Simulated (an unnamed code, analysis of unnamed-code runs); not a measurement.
## The antisite Na_Mo in Na2MoO4 (Fd-3m) at charge −5

Aim: the structure, spin and electronic states of Na_Mo in Na2MoO4 (Fd-3m) with charge −5. The model is a cell of 56 host atoms with 1 Mo taken out and 1 Na put in.

Method: plane-wave PAW DFT, PBEsol; relaxation and single points of a defect supercell at fixed charge in a uniform background, in the unnamed code.

### Step 1. The starting structure

The cell holds 56 atoms: 17 Na, 7 Mo and 32 O. Its edges and angles: a = 9.086 Å, b = 9.086 Å, c = 9.086 Å, α = 90.0°, β = 90.0°, γ = 90.0°. It derives from Na2MoO4 (space group Fd-3m). Nearest the centre at fractional (0.500, 0.500, 0.500): Na20 at 0.00 Å, O30 at 1.77 Å, O39 at 1.77 Å, O36 at 1.77 Å, O49 at 1.77 Å, O26 at 3.74 Å, O27 at 3.74 Å, O25 at 3.74 Å. The cell carries charge −5.

Known beforehand: the electronic dielectric constant, 2.94, and the static one, 6.43, from a response run on this crystal (DFPT, PBEsol) at that run's own cell.

The cell's shortest repeat is 9.1 Å.

### Step 2. Relaxation, PBEsol

Each atom starts 0.05 Å or so off its site in a random direction: a symmetric start keeps its symmetry, and would miss off-centre moves and Jahn–Teller distortions. Forces are taken at the zone centre alone. The cell holds 5 electrons more than the neutral one, with a uniform background that keeps it neutral on the whole.

The input, qm5.relax_smeared/input.yaml:

```yaml
crystal:
  lattice:
    - [9.08595436, 0.0, 0.0]
    - [0.0, 9.08595436, 0.0]
    - [0.0, 0.0, 9.08595436]
  atoms:
    - { symbol: Na, position: [0.125, 0.125, 0.125] }
    - { symbol: Na, position: [0.125, 0.625, 0.625] }
    - { symbol: Na, position: [0.625, 0.125, 0.625] }
    - { symbol: Na, position: [0.625, 0.625, 0.125] }
    - { symbol: Na, position: [0.125, 0.375, 0.375] }
    - { symbol: Na, position: [0.125, 0.875, 0.875] }
    - { symbol: Na, position: [0.625, 0.375, 0.875] }
    - { symbol: Na, position: [0.625, 0.875, 0.375] }
    - { symbol: Na, position: [0.375, 0.375, 0.125] }
    - { symbol: Na, position: [0.375, 0.875, 0.625] }
    - { symbol: Na, position: [0.875, 0.375, 0.625] }
    - { symbol: Na, position: [0.875, 0.875, 0.125] }
    - { symbol: Na, position: [0.375, 0.125, 0.375] }
    - { symbol: Na, position: [0.375, 0.625, 0.875] }
    - { symbol: Na, position: [0.875, 0.125, 0.875] }
    - { symbol: Na, position: [0.875, 0.625, 0.375] }
    - { symbol: Mo, position: [0.0, 0.0, 0.5] }
    - { symbol: Mo, position: [0.0, 0.5, 0.0] }
    - { symbol: Mo, position: [0.5, 0.0, 0.0] }
    - { symbol: Mo, position: [0.5, 0.5, 0.5] }
    - { symbol: Mo, position: [0.25, 0.25, 0.75] }
    - { symbol: Mo, position: [0.25, 0.75, 0.25] }
    - { symbol: Mo, position: [0.75, 0.25, 0.25] }
    - { symbol: Mo, position: [0.75, 0.75, 0.75] }
    - { symbol: O, position: [0.36275191, 0.36275191, 0.86275191] }
    - { symbol: O, position: [0.36275191, 0.86275191, 0.36275191] }
    - { symbol: O, position: [0.86275191, 0.36275191, 0.36275191] }
    - { symbol: O, position: [0.86275191, 0.86275191, 0.86275191] }
    - { symbol: O, position: [0.38724809, 0.11275191, 0.11275191] }
    - { symbol: O, position: [0.38724809, 0.61275191, 0.61275191] }
    - { symbol: O, position: [0.88724809, 0.11275191, 0.61275191] }
    - { symbol: O, position: [0.88724809, 0.61275191, 0.11275191] }
    - { symbol: O, position: [0.11275191, 0.11275191, 0.38724809] }
    - { symbol: O, position: [0.11275191, 0.61275191, 0.88724809] }
    - { symbol: O, position: [0.61275191, 0.11275191, 0.88724809] }
    - { symbol: O, position: [0.61275191, 0.61275191, 0.38724809] }
    - { symbol: O, position: [0.11275191, 0.38724809, 0.11275191] }
    - { symbol: O, position: [0.11275191, 0.88724809, 0.61275191] }
    - { symbol: O, position: [0.61275191, 0.38724809, 0.61275191] }
    - { symbol: O, position: [0.61275191, 0.88724809, 0.11275191] }
    - { symbol: O, position: [0.13724809, 0.13724809, 0.86275191] }
    - { symbol: O, position: [0.13724809, 0.63724809, 0.36275191] }
    - { symbol: O, position: [0.63724809, 0.13724809, 0.36275191] }
    - { symbol: O, position: [0.63724809, 0.63724809, 0.86275191] }
    - { symbol: O, position: [0.13724809, 0.36275191, 0.63724809] }
    - { symbol: O, position: [0.13724809, 0.86275191, 0.13724809] }
    - { symbol: O, position: [0.63724809, 0.36275191, 0.13724809] }
    - { symbol: O, position: [0.63724809, 0.86275191, 0.63724809] }
    - { symbol: O, position: [0.38724809, 0.38724809, 0.38724809] }
    - { symbol: O, position: [0.38724809, 0.88724809, 0.88724809] }
    - { symbol: O, position: [0.88724809, 0.38724809, 0.88724809] }
    - { symbol: O, position: [0.88724809, 0.88724809, 0.38724809] }
    - { symbol: O, position: [0.36275191, 0.13724809, 0.63724809] }
    - { symbol: O, position: [0.36275191, 0.63724809, 0.13724809] }
    - { symbol: O, position: [0.86275191, 0.13724809, 0.13724809] }
    - { symbol: O, position: [0.86275191, 0.63724809, 0.63724809] }
  supercell: [1, 1, 1]
  defects: [{ substitution: { at: 19, symbol: Na } }]
total_charge: -5
basis:
  ecutwfc: 420
  xc_grid: 2
hamiltonian:
  xc: pbesol
  pseudopotentials: { kind: paw, paw: { folder: soft_1 }, xc_functional: pbe }
kpoints:
  mp_grid: { grid: [1, 1, 1] }
scf:
  occupations: { method: fermi_dirac, width: 0.01 }
  max_iter: 60
output:
  forces: true
  charged_corrections: { epsilon: 2.94, static_epsilon: 6.43 }
relax:
  f_tol: 0.01
  max_steps: 80
  random_displacement: { amplitude: 0.05, seed: 4204 }
checkpoint:
  write: "../qm5.relax_smeared.run"
  compress: false
  write_wavefunctions: true
  write_every: 100000
```

Started as:

```bash
$ dft run input.yaml --threads 4 --pin off --max-ram 7536MiB --backend cpu --events-out ev --progress --plain --runs-dir out
```

Numbers of over 12 decimals in the logs are rounded to 6 here.

Log:

```text
[... repeated set-up lines and file paths are left out, and long positions are rounded to six places ...]
Engine: dft, aarch64-unknown-linux-gnu
Pseudopotentials: kind: paw
Pseudopotential: Na, paw, valence charge 9, recommended cutoff 420 eV (normal), soft_1/Na.paw
Pseudopotential: Mo, paw, valence charge 14, recommended cutoff 420 eV (normal), soft_1/Mo.paw
Pseudopotential: O, paw, valence charge 6, recommended cutoff 420 eV (normal), soft_1/O.paw
Functional definition: PBEsol
  exchange = pbesol_x
  correlation = pbesol_c
Crystal: 56 atoms, lattice volume = 750.087 Å³
Basis set: ecut = 420 eV, 14771 PW (Γ), exchange–correlation on 128×128×128 points (8 copies of the dense FFT grid, shifted against one another)
Bands: 280, of which v1, the nominal top of the filled ones, is band 224 counted from 1 (223 counted from 0)
Symmetry: 1 space group operations
k-points: 1
Non-local potential: Na, projectors of the file, l = 0: 3, l = 1: 2, l = 2: 1
Non-local potential: Mo, projectors of the file, l = 0: 3, l = 1: 2, l = 2: 2, l = 3: 1
Non-local potential: O, projectors of the file, l = 0: 2, l = 1: 2, l = 2: 1
PAW form: soft (Blöchl's): semilocal exchange-correlation on the pseudo side does not see the compensation charge
PAW frozen core: Na, regenerated for the run's functional, and the local potential with it (the file was generated under x = pbe(κ = 0.804, μ = 0.219515), c = pbe(β = 0.066725))
PAW frozen core: Mo, regenerated for the run's functional, and the local potential with it (the file was generated under x = pbe(κ = 0.804, μ = 0.219515), c = pbe(β = 0.066725))
PAW frozen core: O, regenerated for the run's functional, and the local potential with it (the file was generated under x = pbe(κ = 0.804, μ = 0.219515), c = pbe(β = 0.066725))
PAW one-centre angular grid: Na, 110 points (default); XC on 64 Gauss nodes
PAW one-centre angular grid: Mo, 590 points (default); XC on 64 Gauss nodes
PAW one-centre angular grid: O, 110 points (default); XC on 64 Gauss nodes
Initial density: superposition of atomic densities (chi_scale 0.1, normalization cell, long waves kept (reshape's long-wave potential 0.19 eV rms))
Initial wavefunctions: pseudopotential atomic-orbital guess
Functional: x = pbesol(κ = 0.804, μ = 0.123457), c = pbesol(β = 0.046)
SCF iter   1: F=—  HF=-77364.064243 eV  |F-HF|=—  |Δ(HF+E_count)|=         —  Δρ=1.11e-1  dr2=2.39e2  ethr=3.10e-3  ⟨swp⟩=6.0  Hψ=1010  notcnv=0
preconditioner: auto → Resta (q_TF=auto, 2.504 Å⁻¹)  ε∞=3.9  [insulator: Δε(μ)=4.462 eV  Ē_g=12.833 eV  σ=0.010 eV  W_gap=1.00  n_scr=202 (ndim 8)  ℏωp=21.7 eV  f_vac=0.000  D(μ)=0.00/eV (n_scr^D=0)  ε∞_Penn≈3.9]
SCF iter   2: F=—  HF=-77318.717992 eV  |F-HF|=—  |Δ(HF+E_count)|=    4.53e1  Δρ=5.41e-2  dr2=7.17e1  ethr=3.10e-3  ⟨swp⟩=3.0  Hψ=541  notcnv=0  defer=47
SCF iter   3: F=—  HF=-77312.798720 eV  |F-HF|=—  |Δ(HF+E_count)|=    5.92e0  Δρ=1.65e-1  dr2=5.82e2  ethr=3.10e-3  ⟨swp⟩=4.0  Hψ=472  notcnv=0  defer=45  recentre
SCF iter   4: F=—  HF=-77302.960847 eV  |F-HF|=—  |Δ(HF+E_count)|=    9.84e0  Δρ=1.67e-2  dr2=7.65e0  ethr=3.10e-3  ⟨swp⟩=3.0  Hψ=344  notcnv=0  defer=41
SCF iter   5: F=—  HF=-77302.356252 eV  |F-HF|=—  |Δ(HF+E_count)|=   6.05e-1  Δρ=1.82e-2  dr2=7.67e0  ethr=1.71e-3  ⟨swp⟩=2.0  Hψ=330  notcnv=0  defer=48
SCF iter   6: F=—  HF=-77301.909568 eV  |F-HF|=—  |Δ(HF+E_count)|=   4.47e-1  Δρ=1.32e-2  dr2=4.14e0  ethr=1.71e-3  ⟨swp⟩=1.0  Hψ=232  notcnv=0  defer=48
SCF iter   7: F=—  HF=-77301.738521 eV  |F-HF|=—  |Δ(HF+E_count)|=   1.71e-1  Δρ=1.05e-2  dr2=2.62e0  ethr=9.23e-4  ⟨swp⟩=3.0  Hψ=332  notcnv=0  defer=41
SCF iter   8: F=—  HF=-77301.622148 eV  |F-HF|=—  |Δ(HF+E_count)|=   1.16e-1  Δρ=7.53e-3  dr2=1.36e0  ethr=5.84e-4  ⟨swp⟩=1.0  Hψ=239  notcnv=0  defer=41
SCF iter   9: F=—  HF=-77301.567478 eV  |F-HF|=—  |Δ(HF+E_count)|=   5.47e-2  Δρ=3.56e-3  dr2=1.30e-1  ethr=3.05e-4  ⟨swp⟩=3.0  Hψ=241  notcnv=0  defer=41
SCF iter  10: F=—  HF=-77301.563955 eV  |F-HF|=—  |Δ(HF+E_count)|=   3.52e-3  Δρ=3.53e-3  dr2=1.36e-1  ethr=2.89e-5  ⟨swp⟩=2.0  Hψ=334  notcnv=0  defer=41
SCF iter  11: F=—  HF=-77301.561193 eV  |F-HF|=—  |Δ(HF+E_count)|=   2.76e-3  Δρ=3.29e-3  dr2=1.64e-1  ethr=2.89e-5  ⟨swp⟩=3.0  Hψ=351  notcnv=0  defer=41
SCF iter  12: F=—  HF=-77301.607117 eV  |F-HF|=—  |Δ(HF+E_count)|=   4.59e-2  Δρ=2.65e-2  dr2=1.42e1  ethr=2.89e-5  ⟨swp⟩=3.0  Hψ=261  notcnv=0  defer=41  recentre
SCF iter  13: F=—  HF=-77301.557730 eV  |F-HF|=—  |Δ(HF+E_count)|=   4.94e-2  Δρ=2.70e-3  dr2=1.10e-1  ethr=2.89e-5  ⟨swp⟩=3.0  Hψ=259  notcnv=0  defer=41
SCF iter  14: F=—  HF=-77301.583781 eV  |F-HF|=—  |Δ(HF+E_count)|=   2.61e-2  Δρ=1.85e-2  dr2=6.82e0  ethr=2.46e-5  ⟨swp⟩=3.0  Hψ=241  notcnv=0  defer=41  recentre
SCF iter  15: F=—  HF=-77301.581801 eV  |F-HF|=—  |Δ(HF+E_count)|=   1.98e-3  Δρ=1.78e-2  dr2=6.21e0  ethr=2.46e-5  ⟨swp⟩=1.0  Hψ=239  notcnv=0  defer=41
SCF iter  16: F=—  HF=-77301.556810 eV  |F-HF|=—  |Δ(HF+E_count)|=   2.50e-2  Δρ=1.40e-3  dr2=2.59e-2  ethr=2.46e-5  ⟨swp⟩=3.0  Hψ=261  notcnv=0  defer=41
SCF iter  17: F=—  HF=-77301.556538 eV  |F-HF|=—  |Δ(HF+E_count)|=   2.71e-4  Δρ=1.40e-3  dr2=3.68e-2  ethr=5.77e-6  ⟨swp⟩=1.0  Hψ=322  notcnv=0  defer=41
SCF iter  18: F=—  HF=-77301.556110 eV  |F-HF|=—  |Δ(HF+E_count)|=   4.28e-4  Δρ=5.19e-4  dr2=5.59e-3  ethr=5.77e-6  ⟨swp⟩=1.0  Hψ=239  notcnv=0  defer=41
SCF iter  19: F=—  HF=-77301.556028 eV  |F-HF|=—  |Δ(HF+E_count)|=   8.19e-5  Δρ=3.48e-4  dr2=1.80e-3  ethr=1.25e-6  ⟨swp⟩=1.0  Hψ=239  notcnv=0  defer=41
SCF iter  20: F=—  HF=-77301.562470 eV  |F-HF|=—  |Δ(HF+E_count)|=   6.44e-3  Δρ=1.57e-4  dr2=4.68e-4  ethr=4.03e-7  ⟨swp⟩=1.0  Hψ=239  notcnv=0  defer=41
SCF iter  21: F=—  HF=-77301.562466 eV  |F-HF|=—  |Δ(HF+E_count)|=   3.48e-6  Δρ=6.95e-5  dr2=7.65e-5  ethr=1.04e-7  ⟨swp⟩=1.0  Hψ=239  notcnv=0  defer=41
SCF iter  22: F=—  HF=-77301.562466 eV  |F-HF|=—  |Δ(HF+E_count)|=   4.63e-7  Δρ=2.42e-5  dr2=5.37e-6  ethr=1.71e-8  ⟨swp⟩=1.0  Hψ=239  notcnv=0  defer=41
SCF iter  23: F=—  HF=-77301.562466 eV  |F-HF|=—  |Δ(HF+E_count)|=   1.05e-8  Δρ=2.66e-5  dr2=1.39e-5  ethr=5.58e-10  ⟨swp⟩=4.0  Hψ=714  notcnv=0
SCF iter  24: F=-77301.562466 eV  HF=-77301.562466 eV  |F-HF|=1.14e-7  |Δ(HF+E_count)|=   1.33e-7  Δρ=4.40e-6  dr2=1.75e-7  ethr=5.58e-10  ⟨swp⟩=2.0  Hψ=619  notcnv=0
SCF 1 converged in 24 iterations: F = -77301.562466 eV  dr2 = 1.75e-7
  greatest PAW one-centre occupation: 1.003 electrons in one spin orbital (limit 2), on the Na atom at site 19 (counted from 0), in its partial waves of l = 1
relax step   1: F+E_penalty+E_count = -77301.56246556 eV  Δ(F+E_penalty+E_count) = +0.000e0 eV  max|allowed force component| = 4.782e0 eV/Å  Δτ_max = 0.0000 Å  (24 SCF iters, dr2 threshold 2.50e-6 eV, accepted)
[... the SCF cycles and remarks between the steps are left out from here to the last step ...]
relax step   2: F+E_penalty+E_count = -77306.29500121 eV  Δ(F+E_penalty+E_count) = -4.733e0 eV  max|allowed force component| = 2.920e0 eV/Å  Δτ_max = 0.1717 Å  (21 SCF iters, dr2 threshold 1.00e-4 eV, accepted)
relax step   3: F+E_penalty+E_count = -77308.53964374 eV  Δ(F+E_penalty+E_count) = -2.245e0 eV  max|allowed force component| = 8.494e-1 eV/Å  Δτ_max = 0.1928 Å  (10 SCF iters, dr2 threshold 1.00e-4 eV, accepted)
relax step   4: F+E_penalty+E_count = -77308.91746488 eV  Δ(F+E_penalty+E_count) = -3.778e-1 eV  max|allowed force component| = 1.752e-1 eV/Å  Δτ_max = 0.1301 Å  (8 SCF iters, dr2 threshold 6.11e-5 eV, accepted)
relax step   5: F+E_penalty+E_count = -77308.94013665 eV  Δ(F+E_penalty+E_count) = -2.267e-2 eV  max|allowed force component| = 2.023e-2 eV/Å  Δτ_max = 0.0357 Å  (8 SCF iters, dr2 threshold 1.92e-6 eV, accepted)
SCF iter   1: F=—  HF=-77308.942281 eV  |F-HF|=—  |Δ(HF+E_count)|=         —  Δρ=5.71e-4  dr2=1.75e-3  ethr=6.81e-6  ⟨swp⟩=5.0  Hψ=558  notcnv=0  defer=42
SCF iter   2: F=—  HF=-77308.941997 eV  |F-HF|=—  |Δ(HF+E_count)|=   2.84e-4  Δρ=3.46e-4  dr2=5.29e-4  ethr=3.90e-7  ⟨swp⟩=2.0  Hψ=420  notcnv=0  defer=42
SCF iter   3: F=—  HF=-77308.941925 eV  |F-HF|=—  |Δ(HF+E_count)|=   7.18e-5  Δρ=2.02e-4  dr2=2.89e-4  ethr=1.18e-7  ⟨swp⟩=2.0  Hψ=365  notcnv=0  defer=42
SCF iter   4: F=—  HF=-77308.941871 eV  |F-HF|=—  |Δ(HF+E_count)|=   5.36e-5  Δρ=7.19e-5  dr2=4.64e-5  ethr=6.44e-8  ⟨swp⟩=2.0  Hψ=338  notcnv=0  defer=42
SCF iter   5: F=—  HF=-77308.940649 eV  |F-HF|=—  |Δ(HF+E_count)|=   1.22e-3  Δρ=2.67e-5  dr2=4.67e-6  ethr=1.03e-8  ⟨swp⟩=2.0  Hψ=455  notcnv=0  defer=42
SCF iter   6: F=—  HF=-77308.940651 eV  |F-HF|=—  |Δ(HF+E_count)|=   1.41e-6  Δρ=1.29e-5  dr2=1.23e-6  ethr=1.04e-9  ⟨swp⟩=2.0  Hψ=338  notcnv=0  defer=42
SCF iter   7: F=—  HF=-77308.940651 eV  |F-HF|=—  |Δ(HF+E_count)|=   3.35e-7  Δρ=1.05e-5  dr2=1.11e-6  ethr=2.75e-10  ⟨swp⟩=2.0  Hψ=338  notcnv=0  defer=42
SCF iter   8: F=-77308.940651 eV  HF=-77308.940651 eV  |F-HF|=1.34e-8  |Δ(HF+E_count)|=   1.11e-7  Δρ=2.73e-6  dr2=5.79e-8  ethr=2.23e-11  ⟨swp⟩=3.0  Hψ=840  notcnv=0
SCF 6 converged in 8 iterations: F = -77308.940651 eV  dr2 = 5.79e-8
relax step   6: F+E_penalty+E_count = -77308.94065095 eV  Δ(F+E_penalty+E_count) = -5.143e-4 eV  max|allowed force component| = 2.559e-3 eV/Å  Δτ_max = 0.0075 Å  (8 SCF iters, accepted)
NSCF: frozen V_eff on 1 k-points
the band table was solved once a step of the walk had ended and its energy, with any forces and stress, was formed, with the checks that follow a solve (1085 applications of the Hamiltonian). They found nothing against the state; [...]
SCF converged after 8 iterations
Free energy (F): -77308.940651 eV
Harris-Foulkes:  -77308.940651 eV  (|F-HF|=1.34e-8)
Internal energy: -77308.940651 eV  (E = F + TS)
E sigma→0 (E₀):  -77308.940651 eV
Fermi energy:    7.374943 eV
--- Per-component energies (eV) ---
  E_band       = -5582.228792
  E_kinetic    = 10314.305041
  E_local      = -44527.834097  (includes V_loc(G=0)·N_el)
  E_nonlocal   = 7476.035604
  E_hartree    = 15296.269259
  E_xc         = -4143.235664
  E_vxc        = -5282.533308  (∫ρ·V_xc dr)
  E_paw        = -31910.637825  (= ΣΔE_a)
  E_vpaw       = -4154.763543  (= ΣTr[D̂ρ^β])
  E_aug_tail   = 0.025358  (compensation charges beyond the density's cutoff)
  E_ewald      = -29817.392435
  E_core_change = 3.524108  (= ΣΔE_core)
  E_smearing   = -0.000000  (= −TS)
  E_closure    = 0.000000  (closes the sum)
  E_deformation_potential = -67.993457  (in the stress; not in F)
  Σ components = -77308.940651   (vs F -77308.940651, Δ=0.00e0)
--- Forces (eV/Å), atoms counted from 1 ---
  atom   1  Na    -0.00034856    -0.00118341    -0.00127085
  atom   2  Na    -0.00068305     0.00023607     0.00043436
  [... 17 atoms left out ...]
  atom  20  Na     0.00016045    -0.00044478     0.00060753
  [... 4 atoms left out ...]
  atom  25  O      0.00035999     0.00056029    -0.00052741
  atom  26  O     -0.00038925    -0.00118407    -0.00097170
  atom  27  O     -0.00155744    -0.00055861    -0.00010885
  [... 2 atoms left out ...]
  atom  30  O     -0.00027792    -0.00001827     0.00014103
  [... 5 atoms left out ...]
  atom  36  O     -0.00012031    -0.00064205     0.00030900
  [... 2 atoms left out ...]
  atom  39  O     -0.00016175    -0.00005482     0.00042486
  [... 3 atoms left out ...]
  atom  43  O      0.00025029     0.00151280     0.00029952
  [... 4 atoms left out ...]
  atom  48  O      0.00030782    -0.00112342    -0.00021369
  atom  49  O     -0.00017152    -0.00017703     0.00063701
  [... 7 atoms left out ...]
  max |Σ_I F_I| component: 1.76e-5 eV/Å
--- Charged-cell corrections in eV (Makov–Payne, q = -5.000 e, ε = 6.430) ---
  F (periodic)     = -77308.940651  (uncorrected; the corrections below are reported, never added to it)
  E_corr1          = +8.741484  (monopole, q²α_M/2εL)
  F Makov-Payne    = -77300.199167  (F + E_corr1; no measured alignment; for a localised charge, not one spread in a band: unchecked)
  no potential alignment in this run, which stands beside a crystal: run the host's input off dft write-host-input, and read the two finished runs by dft place-levels (neither reads a slab, a wire or a sheet, whose cell leaves a vacuum)
--- Band table (eV) ---
  k-point 0: bands = ["-56.9885", "-56.9885", "-56.9883", "-56.9882", [... 272 left out ...] "13.7984", "13.7986", "14.0826", "14.2633"]
--- Relaxed structure (6 steps of the walk, 6 accepted, 0 SCFs on fresh bases) ---
  F+E_penalty+E_count = -77308.94065095 eV   max|allowed force component| = 2.559e-3 eV/Å
  atoms:
    - { symbol: Na, position: [0.131824, 0.132071, 0.131001] }
    - { symbol: Na, position: [0.131850, 0.621212, 0.620062] }
    [... 17 atoms left out ...]
    - { symbol: Na, position: [0.500225, 0.500415, 0.499126] }
    [... 4 atoms left out ...]
    - { symbol: O, position: [0.354778, 0.354926, 0.873980] }
    - { symbol: O, position: [0.354693, 0.875185, 0.353793] }
    - { symbol: O, position: [0.875021, 0.354906, 0.353735] }
    [... 2 atoms left out ...]
    - { symbol: O, position: [0.358319, 0.642241, 0.641107] }
    [... 5 atoms left out ...]
    - { symbol: O, position: [0.642116, 0.642412, 0.357271] }
    [... 2 atoms left out ...]
    - { symbol: O, position: [0.642162, 0.358492, 0.641015] }
    [... 3 atoms left out ...]
    - { symbol: O, position: [0.645677, 0.125599, 0.353749] }
    [... 4 atoms left out ...]
    - { symbol: O, position: [0.645660, 0.875146, 0.644723] }
    - { symbol: O, position: [0.358342, 0.358490, 0.357192] }
    [... 7 atoms left out ...]
```

It took 36 s on 4 threads of Arm Neoverse V2, shared host; peak memory 0.97 GiB; 2.2 min of CPU time.

Relaxation path:

```tsv
step	energy less that of the first step (eV)	largest force component (eV/Å)
1	0.0000	4.7815
2	-4.7325	2.9198
3	-6.9772	0.8494
4	-7.3550	0.1752
5	-7.3777	0.0202
6	-7.3782	0.0026
```

The atoms that moved most (Å, from the sites as typed, ahead of the random displacement, the mean shift of all atoms taken out):

```tsv
atom	dx	dy	dz	length
O36	0.265	0.266	-0.265	0.460
O49	-0.264	-0.265	-0.266	0.459
O39	0.265	-0.265	0.264	0.458
O30	-0.265	0.265	0.265	0.458
O54	-0.075	0.075	-0.109	0.153
O47	0.075	-0.075	-0.110	0.152
O27	0.110	-0.075	-0.075	0.152
O26	-0.075	0.110	-0.074	0.152
```

The largest force component ends at 0.0026 eV/Å, within the tolerance of 0.01 eV/Å. The energy fell by 7.38 eV, counted from the randomly displaced start.

Neighbours of Na20 at the end:

```tsv
atom	distance (Å)
O30	2.233
O36	2.233
O49	2.233
O39	2.233
Na16	3.688
Na4	3.688
Na5	3.688
Na10	3.689
Na13	3.689
Na7	3.689
Na8	3.689
Na9	3.690
Na2	3.690
Na3	3.690
Na14	3.690
Na11	3.690
```

[end of part 1 of 2]

[Logs are printed without paths, hosts, clocks, repeated set-up lines and the standing remarks that a program may print on its own settings, such as how far it seeks lower states.]

[Hosts, paths, dates, database ids (printed as entryN), source tags and the programs' standing remarks are cut or masked in the printed files.]

[A defect's name tells the site on which it was built; relaxed atoms can leave that site.]

[For some hosts the program warned that the k-mesh of the response run may be too coarse for force constants and the static dielectric constant; such warnings are not shown here.]
